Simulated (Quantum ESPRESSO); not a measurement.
# IrO2: valence-band photoemission, part 8 of 22

Wanted: projected DOS of IrO2, weighted into photoemission and X-ray emission spectra, at several levels of theory.

From the literature, measured:
- Band energy, d-band center of the valence band photoemission spectrum relative to the Fermi level: -2.78 eV (valence band photoemission, background-corrected; rutile Ir oxide reference; Centroid computed from the measured valence band spectrum; occupied states only, includes O 2p contribution, depends on background and integration range). “Sub-10-nm-sized Au@AuxIr1−x metal-core/alloy-shell nanoparticles as highly durable catalysts for acidic water splitting”, 2024, pmc:10914371.
- Spin–orbit splitting, Ir 4f core level splitting (4f5/2 - 4f7/2), approximate: 3 eV (XPS, monochromatic Al K-alpha; sintered polycrystalline pellet, fractured in vacuum; core-level 4f splitting from peak positions, not a valence band splitting). “Anomalies in the electronic structure of a 5d transition metal oxide, IrO2”, 2021, arxiv:2109.12330.

Quantum ESPRESSO 7.5; DFT, PBE, plane waves, ultrasoft GBRV pseudopotentials, scalar-relativistic (the session's first sound run).

So far. Step 6 (With spin–orbit coupling: self-consistent run): The run ends at a pressure of 5.74 GPa, with forces up to 0.039 eV/Å. Step 8 (With a Hubbard U: self-consistent run): The run ends at a pressure of 6.37 GPa, with forces up to 0.062 eV/Å.

## 9. With a Hubbard U: levels for the DOS

Level of this step: DFT, PBE+U, plane waves, ultrasoft GBRV pseudopotentials, scalar-relativistic (Quantum ESPRESSO).

The levels for the density of states are solved on the fixed potential, without another SCF cycle.

Input file nscf.in:

```
&control
  calculation = 'nscf'
  prefix = 'pes'
  outdir = './tmp'
  pseudo_dir = './pp'
  verbosity = 'high'
/
&system
  ibrav = 0
  nat = 6
  ntyp = 3
  ecutwfc = 40.0
  ecutrho = 200.0
  occupations = 'smearing'
  nbnd = 44
  smearing = 'fd'
  degauss = 0.00147
  nspin = 2
  starting_magnetization(1) = 0.04
  starting_magnetization(2) = -0.04
/
&electrons
  conv_thr = 3.6e-08
  mixing_beta = 0.3
  electron_maxstep = 120
  diago_full_acc = .true.
/
ATOMIC_SPECIES
Ir 192.2170 ir_pbe_v1.2.uspp.F.UPF
Ir1 192.2170 ir_pbe_v1.2.uspp.F.UPF
O 15.9990 o_pbe_v1.2.uspp.F.UPF
CELL_PARAMETERS angstrom
 4.505100000 0.000000000 0.000000000
 0.000000000 4.505100000 0.000000000
 0.000000000 0.000000000 3.158600000
ATOMIC_POSITIONS crystal
Ir 0.500000000 0.500000000 0.500000000
Ir1 0.000000000 0.000000000 0.000000000
O 0.807700000 0.192300000 0.500000000
O 0.692300000 0.692300000 0.000000000
O 0.192300000 0.807700000 0.500000000
O 0.307700000 0.307700000 0.000000000
K_POINTS automatic
8 8 12 0 0 0
HUBBARD (ortho-atomic)
U Ir-5d 2
U Ir1-5d 2
```

Started as:

```console
> OMP_NUM_THREADS=1 mpirun -n 4 pw.x -nk 4 -in nscf.in > nscf.out
```

The log of the run:

```text
[banner, memory and clock lines left out]
Program PWSCF v.7.5 starts

          URL

     Atomic positions and unit cell read from directory:
     ./tmp/pes.save/

     Message from routine setup:
     using ibrav=0 with symmetry is DISCOURAGED, use correct ibrav instead

     G-vector sticks info

     bravais-lattice index     =            0
     lattice parameter (alat)  =       8.5134  a.u.
     unit-cell volume          =     432.6135 (a.u.)^3
     number of atoms/cell      =            6
     number of atomic types    =            3
     number of electrons       =        54.00
     number of Kohn-Sham states=           44
     kinetic-energy cutoff     =      40.0000  Ry
     charge density cutoff     =     200.0000  Ry
     Exchange-correlation= SLA  PW   PBE  PBE
                           (   1   4   3   4   0   0   0)
     Hubbard projectors: ortho-atomic
     Hubbard parameters of DFT+U (Dudarev formulation) in eV:
     U(Ir-5d) =  2.0000
     U(Ir1-5d) =  2.0000

     Internal variables: lda_plus_u =T, lda_plus_u_kind = 0

     Internal variables: orbital_resolved =F, hub_pot_fix =F, apply_U = F

     celldm(1)=   8.513405  celldm(2)=   0.000000  celldm(3)=   0.000000
     celldm(4)=   0.000000  celldm(5)=   0.000000  celldm(6)=   0.000000

     crystal axes: (cart. coord. in units of alat)
               a(1) = (   1.000000   0.000000   0.000000 )
               a(2) = (   0.000000   1.000000   0.000000 )
               a(3) = (   0.000000   0.000000   0.701117 )

     reciprocal axes: (cart. coord. in units 2 pi/alat)
               b(1) = (  1.000000  0.000000  0.000000 )
               b(2) = (  0.000000  1.000000  0.000000 )
               b(3) = (  0.000000  0.000000  1.426296 )

     PseudoPot. # 1 for Ir read from file:
     ./pp/ir_pbe_v1.2.uspp.F.UPF
     Pseudo is Ultrasoft + core correction, Zval = 15.0
     Generated by new atomic code, or converted to UPF format
     Using radial grid of  983 points,  7 beta functions with:
                l(1) =   0
                l(2) =   0
                l(3) =   1
                l(4) =   1
                l(5) =   1
                l(6) =   2
                l(7) =   2
     Q(r) pseudized with  8 coefficients,  rinner =    1.400   1.400   1.400
                                                       1.400   1.400

     PseudoPot. # 2 for Ir read from file:
     ./pp/ir_pbe_v1.2.uspp.F.UPF
     Pseudo is Ultrasoft + core correction, Zval = 15.0
     Generated by new atomic code, or converted to UPF format
     Using radial grid of  983 points,  7 beta functions with:
                l(1) =   0
                l(2) =   0
                l(3) =   1
                l(4) =   1
                l(5) =   1
                l(6) =   2
                l(7) =   2
     Q(r) pseudized with  8 coefficients,  rinner =    1.400   1.400   1.400
                                                       1.400   1.400

     PseudoPot. # 3 for O  read from file:
     ./pp/o_pbe_v1.2.uspp.F.UPF
     Pseudo is Ultrasoft + core correction, Zval =  6.0
     Generated by new atomic code, or converted to UPF format
     Using radial grid of  737 points,  5 beta functions with:
                l(1) =   0
                l(2) =   0
                l(3) =   1
                l(4) =   1
                l(5) =   2
     Q(r) pseudized with  8 coefficients,  rinner =    0.900   0.900   0.900
                                                       0.900   0.900

     atomic species   valence    mass     pseudopotential
     Ir               15.00   192.21700     Ir( 1.00)
     Ir1              15.00   192.21700     Ir( 1.00)
     O                 6.00    15.99900     O ( 1.00)

     Starting magnetic structure
     atomic species   magnetization
     Ir              0.040
     Ir1            -0.040
     O               0.000

      8 Sym. Ops., with inversion, found

                                    s                        frac. trans.

      isym =  1     identity

 cryst.   s( 1) = (     1          0          0      )
                  (     0          1          0      )
                  (     0          0          1      )

 cart.    s( 1) = (  1.0000000  0.0000000  0.0000000 )
                  (  0.0000000  1.0000000  0.0000000 )
                  (  0.0000000  0.0000000  1.0000000 )

      isym =  2     180 deg rotation - cart. axis [0,0,1]

 cryst.   s( 2) = (    -1          0          0      )
                  (     0         -1          0      )
                  (     0          0          1      )

 cart.    s( 2) = ( -1.0000000  0.0000000  0.0000000 )
                  (  0.0000000 -1.0000000  0.0000000 )
                  (  0.0000000  0.0000000  1.0000000 )

      isym =  3     180 deg rotation - cart. axis [1,1,0]

 cryst.   s( 3) = (     0          1          0      )
                  (     1          0          0      )
                  (     0          0         -1      )

 cart.    s( 3) = (  0.0000000  1.0000000  0.0000000 )
                  (  1.0000000  0.0000000  0.0000000 )
                  (  0.0000000  0.0000000 -1.0000000 )

      isym =  4     180 deg rotation - cart. axis [1,-1,0]

 cryst.   s( 4) = (     0         -1          0      )
                  (    -1          0          0      )
                  (     0          0         -1      )

 cart.    s( 4) = (  0.0000000 -1.0000000  0.0000000 )
                  ( -1.0000000  0.0000000  0.0000000 )
                  (  0.0000000  0.0000000 -1.0000000 )

      isym =  5     inversion

 cryst.   s( 5) = (    -1          0          0      )
[...]
cart.    s( 5) = ( -1.0000000  0.0000000  0.0000000 )
[...]
isym =  6     inv. 180 deg rotation - cart. axis [0,0,1]

 cryst.   s( 6) = (     1          0          0      )
[...]
cart.    s( 6) = (  1.0000000  0.0000000  0.0000000 )
[...]
isym =  7     inv. 180 deg rotation - cart. axis [1,1,0]

 cryst.   s( 7) = (     0         -1          0      )
                  (    -1          0          0      )
                  (     0          0          1      )

 cart.    s( 7) = (  0.0000000 -1.0000000  0.0000000 )
                  ( -1.0000000  0.0000000  0.0000000 )
                  (  0.0000000  0.0000000  1.0000000 )

      isym =  8     inv. 180 deg rotation - cart. axis [1,-1,0]

 cryst.   s( 8) = (     0          1          0      )
                  (     1          0          0      )
                  (     0          0          1      )

 cart.    s( 8) = (  0.0000000  1.0000000  0.0000000 )
                  (  1.0000000  0.0000000  0.0000000 )
                  (  0.0000000  0.0000000  1.0000000 )

   Cartesian axes

[...]
29.3448  29.4337  30.5616  30.7081

     occupation numbers
     1.0000   1.0000   1.0000   1.0000   1.0000   1.0000   1.0000   1.0000
     1.0000   1.0000   1.0000   1.0000   1.0000   1.0000   1.0000   1.0000
     1.0000   1.0000   1.0000   1.0000   1.0000   1.0000   1.0000   1.0000
     1.0000   1.0000   1.0000   0.0000   0.0000   0.0000   0.0000   0.0000
     0.0000   0.0000   0.0000   0.0000   0.0000   0.0000   0.0000   0.0000
     0.0000   0.0000   0.0000   0.0000

          k = 0.0000 0.0000 0.1189 (  1844 PWs)   bands (ev):

   -36.2477 -36.2475 -36.1343 -36.1183 -36.0016 -36.0013  -7.0905  -5.8960
    -4.9078  -4.9076   4.1143   4.4839   5.9045   6.1452   6.1452   8.5837
     9.1757   9.1758   9.8073  10.3443  10.3443  11.0410  11.1716  11.3103
    11.6392  11.7235  11.7235  14.8935  15.0976  18.0565  18.0565  18.5408
    19.6573  22.8528  22.8529  24.1258  24.1292  25.9668  27.1786  27.3648
    29.0824  29.2730  30.3323  30.6073

     occupation numbers
     1.0000   1.0000   1.0000   1.0000   1.0000   1.0000   1.0000   1.0000
[...]
0.0000   0.0000   0.0000   0.0000

          k = 0.0000 0.0000 0.2377 (  1852 PWs)   bands (ev):

[...]
28.3508  29.0925  29.9077  30.3068

     occupation numbers
[...]
0.0000   0.0000   0.0000   0.0000

          k = 0.0000 0.0000 0.3566 (  1848 PWs)   bands (ev):

[...]
27.6135  28.8629  29.6906  29.8425

     occupation numbers
[...]
0.0000   0.0000   0.0000   0.0000

          k = 0.0000 0.0000 0.4754 (  1852 PWs)   bands (ev):

[...]
27.6031  28.6159  29.3016  29.3017

     occupation numbers
[...]
0.0000   0.0000   0.0000   0.0000

          k = 0.0000 0.0000 0.5943 (  1852 PWs)   bands (ev):

[...]
27.8386  28.3591  28.8078  28.8079

     occupation numbers
[...]
0.0000   0.0000   0.0000   0.0000

          k = 0.0000 0.0000-0.7131 (  1828 PWs)   bands (ev):

[...]
28.0964  28.0965  28.5776  28.5777

     occupation numbers
[...]
0.0000   0.0000   0.0000   0.0000

          k = 0.0000 0.1250 0.0000 (  1849 PWs)   bands (ev):

[...]
29.1443  29.5213  30.7463  30.7835

     occupation numbers
[...]
0.0000   0.0000   0.0000   0.0000

          k = 0.0000 0.1250 0.1189 (  1847 PWs)   bands (ev):

[...]
occupation numbers
[...]
k = 0.0000 0.1250 0.2377 (  1853 PWs)   bands (ev):

[...]
occupation numbers
[...]
k = 0.0000 0.1250 0.3566 (  1862 PWs)   bands (ev):

[...]
occupation numbers
[...]
k = 0.0000 0.1250 0.4754 (  1843 PWs)   bands (ev):

[...]
occupation numbers
[...]
k = 0.0000 0.1250 0.5943 (  1850 PWs)   bands (ev):

[...]
occupation numbers
[...]
k = 0.0000 0.1250-0.7131 (  1846 PWs)   bands (ev):

[...]
occupation numbers
[...]
k = 0.0000 0.2500 0.0000 (  1847 PWs)   bands (ev):

[...]
occupation numbers
[...]
k = 0.0000 0.2500 0.1189 (  1857 PWs)   bands (ev):

[...]
occupation numbers
[...]
k = 0.0000 0.2500 0.2377 (  1853 PWs)   bands (ev):

[...]
k = 0.0000 0.2500 0.3566 (  1856 PWs)   bands (ev):

[...]
k = 0.0000 0.2500-0.7131 (  1848 PWs)   bands (ev):

[...]
k = 0.0000 0.3750-0.7131 (  1860 PWs)   bands (ev):

[...]
k = 0.0000-0.5000 0.0000 (  1826 PWs)   bands (ev):

[...]
k = 0.0000-0.5000 0.1189 (  1828 PWs)   bands (ev):

[...]
k = 0.0000-0.5000 0.2377 (  1848 PWs)   bands (ev):

[...]
k = 0.0000-0.5000 0.3566 (  1858 PWs)   bands (ev):

[...]
k = 0.0000-0.5000 0.4754 (  1852 PWs)   bands (ev):

[...]
k = 0.0000-0.5000 0.5943 (  1862 PWs)   bands (ev):

[...]
k = 0.0000-0.5000-0.7131 (  1868 PWs)   bands (ev):

[...]
k = 0.1250 0.1250-0.7131 (  1850 PWs)   bands (ev):

[...]
k = 0.1250 0.2500-0.7131 (  1852 PWs)   bands (ev):

[...]
k = 0.1250 0.3750-0.7131 (  1858 PWs)   bands (ev):

[...]
k = 0.1250-0.5000 0.0000 (  1836 PWs)   bands (ev):

[...]
k = 0.1250-0.5000 0.1189 (  1828 PWs)   bands (ev):

[...]
k = 0.1250-0.5000 0.2377 (  1838 PWs)   bands (ev):

[...]
k = 0.1250-0.5000 0.3566 (  1852 PWs)   bands (ev):

[...]
k = 0.1250-0.5000 0.4754 (  1852 PWs)   bands (ev):

[...]
8.3622   8.3625   8.8622   8.8625  10.1544  10.1545  11.
[... cut ...]
0
[...]
k = 0.1250 0.1250-0.7131 (  1850 PWs)   bands (ev):

[...]
k = 0.1250 0.2500 0.4754 (  1854 PWs)   bands (ev):

[...]
k = 0.1250 0.2500 0.5943 (  1848 PWs)   bands (ev):

[...]
k = 0.1250 0.2500-0.7131 (  1852 PWs)   bands (ev):

[...]
k = 0.1250 0.3750 0.0000 (  1829 PWs)   bands (ev):

[...]
k = 0.1250 0.3750 0.1189 (  1843 PWs)   bands (ev):

[...]
k = 0.1250 0.3750 0.2377 (  1844 PWs)   bands (ev):

[...]
k = 0.1250 0.3750 0.3566 (  1850 PWs)   bands (ev):

[...]
occupation numbers
[...]
k = 0.1250 0.3750 0.4754 (  1859 PWs)   bands (ev):

[...]
occupation numbers
[...]
k = 0.1250 0.3750 0.5943 (  1853 PWs)   bands (ev):

[...]
occupation numbers
[...]
k = 0.1250 0.3750-0.7131 (  1858 PWs)   bands (ev):

[...]
occupation numbers
[...]
k = 0.1250-0.5000 0.0000 (  1836 PWs)   bands (ev):

[...]
28.8457  28.8457  31.7014  31.7014

     occupation numbers
[...]
0.0000   0.0000   0.0000   0.0000

          k = 0.1250-0.5000 0.1189 (  1828 PWs)   bands (ev):

[...]
28.7331  28.7332  31.0322  31.0323

     occupation numbers
[...]
0.0000   0.0000   0.0000   0.0000

          k = 0.1250-0.5000 0.2377 (  1838 PWs)   bands (ev):

[...]
28.5269  28.5270  30.3905  30.3905

     occupation numbers
[...]
0.0000   0.0000   0.0000   0.0000

          k = 0.1250-0.5000 0.3566 (  1852 PWs)   bands (ev):

[...]
28.5952  28.5952  29.7861  29.7862

     occupation numbers
[...]
1.0000   1.0000   1.0000   1.0000   1.0000   1.0000   1.0000   1.0000
     1.0000   1.0000   1.0000   1.0000   1.0000   1.0000   1.0000   1.0000
     1.0000   1.0000   0.9981   0.9981   0.0000   0.0000   0.0000   0.0000
     0.0000   0.0000   0.0000   0.0000   0.0000   0.0000   0.0000   0.0000
     0.0000   0.0000   0.0000   0.0000

          k = 0.1250-0.5000 0.4754 (  1852 PWs)   bands (ev):

   -36.2458 -36.2451 -36.1988 -36.1984 -35.9923 -35.9915  -5.8256  -5.8256
    -5.4066  -5.4066   5.7158   5.7158   6.0800   6.0800   7.0343   7.0344
     8.3622   8.3626   8.8622   8.8625  10.1545  10.1546  11.6375  11.6379
    12.0450  12.0454  13.8322  13.8326  15.7810  15.7813  18.3205  18.3207
    22.9978  22.9978  2
```

The job ended after 77 s (4 MPI ranks of Arm Neoverse V2, shared host; 5.1 min of CPU time).

This step gave:

* Fermi energy: 13.68 eV

(Part 8 of 22 ends here.)

[Logs are printed without paths, hosts, clocks, repeated set-up lines and the standing remarks that a program may print on its own settings, such as how far it seeks lower states.]

[Hosts, paths, dates, database ids (printed as entryN), source tags and the programs' standing remarks are cut or masked in the printed files.]

[Maps of the electrostatic potential energy from the unnamed code leave out the sawtooth potential of an applied field or a dipole correction, so their vacuum need not be flat; work functions include it.]

[Peak lists hold at most the 14 tallest peaks of each spectrum; further lines can be left out.]
